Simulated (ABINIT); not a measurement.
Planning a run of ABINIT 10.8.3 on GaP (P6_3mc). The input:

```
acell 3*1.0 Angstrom
rprim 
  3.841718884622 -0.000000000005 0.000000000000
  -1.920859442307 3.327026148284 0.000000000000
  0.000000000000 0.000000000000 6.332932730000
ntypat 2
znucl 31 15
natom 4
typat 1 1 2 2
xred 
  0.666666666667 0.333333333333 0.500054490000
  0.333333333333 0.666666666667 0.000054490000
  0.666666666667 0.333333333333 0.873945510000
  0.333333333333 0.666666666667 0.373945510000
pp_dirpath "pseudos"
pseudos "Ga.upf, P.upf"
ecut 45
ngkpt 3 3 2
nshiftk 1
shiftk 0 0 0
kptopt 1
chksymbreak 0
istwfk *1
occopt 1
irdwfk 1
optdriver 3
nband 65
ecuteps 5.6
inclvkb 2
awtr 1
symchi 1
indata_prefix "in"
outdata_prefix "out"
tmpdata_prefix "tmp"
```

```sh
OMP_NUM_THREADS=1 mpirun -n 4 abinit run.abi > log
```

Q: How long will it take on 4 MPI ranks of Intel Xeon Platinum 8488C (Sapphire Rapids), shared host, and how much memory?

It took 24 s; on shared hardware allow 12 s to 48 s. Peak host memory was 0.96 GiB.

[Paths, hosts, dates, memory and timing lines, banners, echoed tables and standing remarks are left out of the program output.]

[Logs are printed without paths, hosts, clocks, repeated set-up lines and the standing remarks that a program may print on its own settings, such as how far it seeks lower states.]

[Runs of the session that timed out or met a known fault of the program may be left out.]

[Hosts, paths, dates, database ids (printed as entryN), source tags and the programs' standing remarks are cut or masked in the printed files.]

[G0W0 gaps are taken among the corrected bands and points alone; a level outside them can change the order at an edge.]

[Where the unnamed code stands beside ABINIT at settings called matched, ABINIT's density can come from a denser mesh and the files from another edition; pairs whose starting gaps differed by over 0.03 eV were left out, so agreement reads better than it is.]
